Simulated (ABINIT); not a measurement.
## Quasiparticle gap of Diamond (Fd-3m, 2 atoms a cell) in ABINIT

How does a plane-wave GW calculation on Diamond (Fd-3m, 2 atoms a cell) run from the first input to the gap?

Main program and level: ABINIT 10.8.3; PBE and many-body steps on it, plane waves.

**Experimental background.**

- Gap 5.47 eV: experimental band gap used as input; bulk crystal (quoted in “Enhanced Electron Emission Performance and Air‐Surface Stability in ScO‐Terminated Diamond for Thermionic Energy Converters”, 2024, pmc:11600692).

- Gap 5.5 eV: band gap, experimental literature value; bulk crystal (quoted in “Fermi level pinning by defects can explain the large reported carbon 1s binding energy variations in diamond”, 2019, arxiv:1902.02958).

This is a report of a sequence of runs, with most program output left out.

**1. The starting structure**

Symmetry: Fd-3m, No. 227, cubic system. Conventional cell: a = 3.567 Å, b = 3.567 Å, c = 3.567 Å, α = 90.00°, β = 90.00°, γ = 90.00°. Nearest to C lie 4 C at 1.54 Å.

The cell and positions come from the Crystallography Open Database and are kept as given unless a step says otherwise.

**2. Ground state**

This step: ABINIT 10.8.3; DFT, PBE, plane waves, norm-conserving pseudopotentials.

The ground-state density comes first.

run.abi reads:

```
acell 3*1.0 Angstrom
rprim 
  -0.000000000000 1.783370000000 1.783370000000
  1.783370000000 -0.000000000000 1.783370000000
  1.783370000000 1.783370000000 0.000000000000
ntypat 1
znucl 6
natom 2
typat 1 1
xred 
  0.000000000000 0.000000000000 -0.000000000000
  0.250000000000 0.250000000000 0.250000000000
pp_dirpath "pseudos"
pseudos "C.upf"
ecut 37
ngkpt 10 10 10
nshiftk 1
shiftk 0 0 0
kptopt 1
chksymbreak 0
nband 9
occopt 1
tolvrs 1e-10
nstep 60
prtwf 0
optforces 0
optstress 0
indata_prefix "in"
outdata_prefix "out"
tmpdata_prefix "tmp"
```

Run with:

```
$ OMP_NUM_THREADS=1 mpirun -n 4 abinit run.abi > log
```

It took 3.9 s on 4 MPI ranks of Arm Neoverse V1, shared host; peak memory 0.24 GiB; 15 s of CPU time.

Numbers from this step:

```
total energy               : -327.5546 eV
gap                        : 4.229 eV
k of the valence top       : 0, 0, 0
k of the conduction bottom : 0.4, 0.4, 0
least direct gap           : 5.626 eV
```

The gap is indirect, with the least direct gap 1.40 eV higher.

**3. Bands along the symmetry lines**

The cheap functional maps the bands first; the places of the edges decide which points the dearer methods must see.

run.abi reads:

```
acell 3*1.0 Angstrom
rprim 
  -0.000000000000 1.783370000000 1.783370000000
  1.783370000000 -0.000000000000 1.783370000000
  1.783370000000 1.783370000000 0.000000000000
ntypat 1
znucl 6
natom 2
typat 1 1
xred 
  0.000000000000 0.000000000000 -0.000000000000
  0.250000000000 0.250000000000 0.250000000000
pp_dirpath "pseudos"
pseudos "C.upf"
ecut 37
iscf -2
irdden 1
kptopt 0
nkpt 50
kpt 
  0.00000000 0.00000000 0.00000000
  0.06250000 0.00000000 0.06250000
  0.12500000 0.00000000 0.12500000
  0.18750000 0.00000000 0.18750000
  0.25000000 0.00000000 0.25000000
  0.31250000 0.00000000 0.31250000
  0.37500000 0.00000000 0.37500000
  0.43750000 0.00000000 0.43750000
  0.50000000 0.00000000 0.50000000
  0.51562500 0.03125000 0.51562500
  0.53125000 0.06250000 0.53125000
  0.54687500 0.09375000 0.54687500
  0.56250000 0.12500000 0.56250000
  0.57812500 0.15625000 0.57812500
  0.59375000 0.18750000 0.59375000
  0.60937500 0.21875000 0.60937500
  0.62500000 0.25000000 0.62500000
  0.37500000 0.37500000 0.75000000
  0.32812500 0.32812500 0.65625000
  0.28125000 0.28125000 0.56250000
  0.23437500 0.23437500 0.46875000
  0.18750000 0.18750000 0.37500000
  0.14062500 0.14062500 0.28125000
  0.09375000 0.09375000 0.18750000
  0.04687500 0.04687500 0.09375000
  0.00000000 0.00000000 0.00000000
  0.06250000 0.06250000 0.06250000
  0.12500000 0.12500000 0.12500000
  0.18750000 0.18750000 0.18750000
  0.25000000 0.25000000 0.25000000
  0.31250000 0.31250000 0.31250000
  0.37500000 0.37500000 0.37500000
  0.43750000 0.43750000 0.43750000
  0.50000000 0.50000000 0.50000000
  0.50000000 0.46875000 0.53125000
  0.50000000 0.43750000 0.56250000
  0.50000000 0.40625000 0.59375000
  0.50000000 0.37500000 0.62500000
  0.50000000 0.34375000 0.65625000
  0.50000000 0.31250000 0.68750000
  0.50000000 0.28125000 0.71875000
  0.50000000 0.25000000 0.75000000
  0.50000000 0.21875000 0.71875000
  0.50000000 0.18750000 0.68750000
  0.50000000 0.15625000 0.65625000
  0.50000000 0.12500000 0.62500000
  0.50000000 0.09375000 0.59375000
  0.50000000 0.06250000 0.56250000
  0.50000000 0.03125000 0.53125000
  0.50000000 0.00000000 0.50000000
istwfk *1
nband 14
nbdbuf 5
tolwfr 1e-07
nstep 50
prtwf 0
prtvol 0
indata_prefix "in"
outdata_prefix "out"
tmpdata_prefix "tmp"
```

Run time: 3 s. Hardware: 4 MPI ranks; peak memory 0.21 GiB.

Numbers from this step:

```yaml
gap: 4.190 eV
k_of_the_valence_top: 0, 0, 0
k_of_the_conduction_bottom: 0.375, 0, 0.375
least_direct_gap: 5.626 eV
```

The gap is 4.190 eV, −0.039 eV from the run before at this level.

Electronic bands along the path, in eV, zero at the top of the highest filled band; v1 is the highest filled band, c1 the lowest empty one:

```
    point      v4      v3     v2     v1     c1     c2     c3     c4
        Γ  -21.49    0.00   0.00   0.00   5.63   5.63   5.63  13.33
  halfway  -19.21   -4.52  -4.13  -4.13   4.49  10.31  11.62  11.62
        X  -12.78  -12.78  -6.32  -6.32   4.83   4.83  16.82  16.82
  halfway  -12.69  -12.52  -7.58  -6.07   5.06   6.73  16.13  16.47
        U  -12.99  -11.74  -9.33  -5.38   5.74  10.80  14.40  15.64
jump to K  -12.99  -11.74  -9.33  -5.38   5.74  10.80  14.40  15.64
  halfway  -18.93   -6.52  -5.57  -1.75   8.19   8.69  10.10  13.68
        Γ  -21.49    0.00   0.00   0.00   5.63   5.63   5.63  13.33
  halfway  -19.77   -6.60  -1.75  -1.75   7.83   7.83   8.19  14.64
        L  -15.71  -13.39  -2.81  -2.81   8.52   8.52   8.90  15.71
  halfway  -14.70  -12.38  -6.32  -4.70   8.36   9.50  13.08  14.89
        W  -11.99  -11.99  -8.33  -8.33  10.68  10.68  12.35  12.35
  halfway  -12.44  -12.44  -7.33  -7.33   6.94   6.94  15.58  15.58
        X  -12.78  -12.78  -6.32  -6.32   4.83   4.83  16.82  16.82
```

**4. Empty states on the mesh, 8×8×8 mesh, 74 bands**

The sums over transitions need many empty states on a uniform mesh; this step solves for them.

run.abi reads:

```
acell 3*1.0 Angstrom
rprim 
  -0.000000000000 1.783370000000 1.783370000000
  1.783370000000 -0.000000000000 1.783370000000
  1.783370000000 1.783370000000 0.000000000000
ntypat 1
znucl 6
natom 2
typat 1 1
xred 
  0.000000000000 0.000000000000 -0.000000000000
  0.250000000000 0.250000000000 0.250000000000
pp_dirpath "pseudos"
pseudos "C.upf"
ecut 37
ngkpt 8 8 8
nshiftk 1
shiftk 0 0 0
kptopt 1
chksymbreak 0
irdden 1
istwfk *1
nband 74
prtvol 0
optdriver 6
gwr_task "HDIAGO"
paral_kgb 0
occopt 1
indata_prefix "in"
outdata_prefix "out"
tmpdata_prefix "tmp"
```

Run time: 8 s. Hardware: 4 MPI ranks; peak memory 0.38 GiB; 32 s of CPU time.

Numbers from this step:

```yaml
gap: 4.190 eV
k_of_the_valence_top: 0, 0, 0
k_of_the_conduction_bottom: 0.375, 0.375, 0
least_direct_gap: 5.626 eV
k_points_computed: 29
lowest_point_of_the_top_converged_band_above_the_valence_top: 157.2196 eV
```

On this mesh the gap is 4.190 eV.

**5. Screening, 8×8×8 mesh, 66 bands, screening to 244.9 eV**

The RPA dielectric matrix is built and inverted for each q.

This step: RPA screening on PBE, plane waves, norm-conserving pseudopotentials.

Edit run.abi of step 4 so:

```diff
@@ -20,10 +20,11 @@
 chksymbreak 0
-irdden 1
 istwfk *1
-nband 74
-prtvol 0
-optdriver 6
-gwr_task "HDIAGO"
-paral_kgb 0
 occopt 1
+irdwfk 1
+optdriver 3
+nband 66
+ecuteps 9
+inclvkb 2
+awtr 1
+symchi 1
 indata_prefix "in"
```

Wall time 49 s (4 MPI ranks); peak memory 0.66 GiB.

Numbers from this step:

```
ε∞ with local fields, on this mesh, along the program's q direction : 5.512
the same without local fields                                       : 5.949
plasma frequency                                                    : 31.18 eV
plane waves in the screening matrix                                 : 113
```

Local fields lower ε∞ by 7 %.

**6. Self-energy, 8×8×8 mesh, 66 bands, screening to 244.9 eV**

The self-energy is evaluated for the states that the input lists, and the levels follow from it, in one-shot runs by the linearised quasiparticle equation.

This step: G0W0 on PBE, plane waves, norm-conserving pseudopotentials.

run.abi reads:

```
acell 3*1.0 Angstrom
rprim 
  -0.000000000000 1.783370000000 1.783370000000
  1.783370000000 -0.000000000000 1.783370000000
  1.783370000000 1.783370000000 0.000000000000
ntypat 1
znucl 6
natom 2
typat 1 1
xred 
  0.000000000000 0.000000000000 -0.000000000000
  0.250000000000 0.250000000000 0.250000000000
pp_dirpath "pseudos"
pseudos "C.upf"
ecut 37
ngkpt 8 8 8
nshiftk 1
shiftk 0 0 0
kptopt 1
chksymbreak 0
istwfk *1
occopt 1
irdwfk 1
optdriver 4
nband 66
gwcalctyp 0
ecutsigx 37
symsigma 1
nkptgw 29
kptgw 
  0.0000000000 0.0000000000 0.0000000000
  0.1250000000 0.0000000000 0.0000000000
  0.2500000000 0.0000000000 0.0000000000
  0.3750000000 0.0000000000 0.0000000000
  0.5000000000 0.0000000000 0.0000000000
  0.1250000000 0.1250000000 0.0000000000
  0.2500000000 0.1250000000 0.0000000000
  0.3750000000 0.1250000000 0.0000000000
  0.5000000000 0.1250000000 0.0000000000
  -0.3750000000 0.1250000000 0.0000000000
  -0.2500000000 0.1250000000 0.0000000000
  -0.1250000000 0.1250000000 0.0000000000
  0.2500000000 0.2500000000 0.0000000000
  0.3750000000 0.2500000000 0.0000000000
  0.5000000000 0.2500000000 0.0000000000
  -0.3750000000 0.2500000000 0.0000000000
  -0.2500000000 0.2500000000 0.0000000000
  0.3750000000 0.3750000000 0.0000000000
  0.5000000000 0.3750000000 0.0000000000
  -0.3750000000 0.3750000000 0.0000000000
  0.5000000000 0.5000000000 0.0000000000
  0.3750000000 0.2500000000 0.1250000000
  0.5000000000 0.2500000000 0.1250000000
  -0.3750000000 0.2500000000 0.1250000000
  0.5000000000 0.3750000000 0.1250000000
  -0.3750000000 0.3750000000 0.1250000000
  -0.2500000000 0.3750000000 0.1250000000
  -0.3750000000 0.5000000000 0.1250000000
  -0.2500000000 0.5000000000 0.2500000000
bdgw 
  1 8
  1 8
  1 8
  1 8
  1 8
  1 8
  1 8
  1 8
  1 8
  1 8
  1 8
  1 8
  1 8
  1 8
  1 8
  1 8
  1 8
  1 8
  1 8
  1 8
  1 8
  1 8
  1 8
  1 8
  1 8
  1 8
  1 8
  1 8
  1 8
ecuteps 9
irdscr 1
ppmodel 1
indata_prefix "in"
outdata_prefix "out"
tmpdata_prefix "tmp"
```

It took 9.4 min on 4 MPI ranks; peak memory 1.1 GiB; 38 min of CPU time.

Numbers from this step:

```
G0W0 gap on the mesh                         : 5.475 eV
starting gap on the mesh                     : 4.190 eV
k of the valence top                         : 0, 0, 0
k of the conduction bottom                   : 0.375, 0.375, 0
Z at the valence top                         : 0.831
Z at the conduction bottom                   : 0.842
least direct G0W0 gap on the computed points : 7.406 eV
```

The gap on the mesh goes from 4.19 eV to 5.47 eV, a correction of +1.28 eV. The start differs from the 4.23 eV found before because the two sample other k points.

Limits: finite bands, cutoff and mesh. v1 is the top filled band, c1 the lowest empty one. Levels before and after the correction, in eV, zero at the valence-band top of each column:

```
           conduction bottom  valence top
Kohn-Sham               4.19         0.00
     G0W0               5.47         0.00
```

```
                           level  energy (eV)
Kohn-Sham                Γ v3-v1        0.000
Kohn-Sham                Γ c1-c3        5.626
Kohn-Sham     (0.375 0.375 0) v3       -8.593
Kohn-Sham  (0.375 0.375 0) v2-v1       -5.754
Kohn-Sham     (0.375 0.375 0) c1        4.190
Kohn-Sham     (0.375 0.375 0) c2        6.803
Kohn-Sham     (0.375 0.375 0) c3       15.146
     G0W0                Γ v3-v1        0.000
     G0W0                Γ c1-c3        7.406
     G0W0     (0.375 0.375 0) v3       -9.360
     G0W0  (0.375 0.375 0) v2-v1       -6.132
     G0W0     (0.375 0.375 0) c1        5.475
     G0W0     (0.375 0.375 0) c2        8.068
     G0W0     (0.375 0.375 0) c3       17.347
```

**7. Where the time went**

Times are wall times on 4 MPI ranks of Arm Neoverse V1, shared host, good to a factor of about two.

```
                          step     time  share  memory (GiB)
                  ground state    3.9 s    1 %          0.24
bands along the symmetry lines      3 s    0 %          0.21
      empty states on the mesh      8 s    1 %          0.38
                     screening     49 s    8 %          0.66
                   self-energy  9.4 min   90 %           1.1
```

**8. What came out**

```yaml
pbe_gap: 4.19 eV, indirect
g0w0_gap_on_the_mesh: 5.47 eV
gw_settings: 8×8×8 mesh, 66 bands, screening to 244.9 eV, Godby-Needs plasmon pole
known_limits: not at the basis limit
```

In words: G0W0 moves the gap on the mesh from 4.19 eV to 5.47 eV (+1.28 eV), with Z of 0.83 and 0.84 at the edges. Local fields lower the RPA ε∞ on this mesh from 5.95 to 5.51. The dearest step here is «self-energy». Against experiment, by G0W0@PBE: the gap of 5.47 eV lies +0.005 eV from the measured 5.47 eV (kind not stated, quoted 2024); the gap of 5.47 eV lies −0.03 eV from the measured 5.5 eV (kind not stated, quoted 2019). The calculation has static nuclei and no excitons; a measured gap holds zero-point and thermal motion, which mostly lowers it. Bands and cutoff are finite, so the gap is not at the basis limit. The miss can reach some tenths of an eV and take either sign; the mesh is an error of its own.

[Paths, hosts, dates, memory and timing lines, banners, echoed tables and standing remarks are left out of the program output.]

[Logs are printed without paths, hosts, clocks, repeated set-up lines and the standing remarks that a program may print on its own settings, such as how far it seeks lower states.]

[Runs of the session that timed out or met a known fault of the program may be left out.]

[Hosts, paths, dates, database ids (printed as entryN), source tags and the programs' standing remarks are cut or masked in the printed files.]

[G0W0 gaps are taken among the corrected bands and points alone; a level outside them can change the order at an edge.]

[Where the unnamed code stands beside ABINIT at settings called matched, ABINIT's density can come from a denser mesh and the files from another edition; pairs whose starting gaps differed by over 0.03 eV were left out, so agreement reads better than it is.]
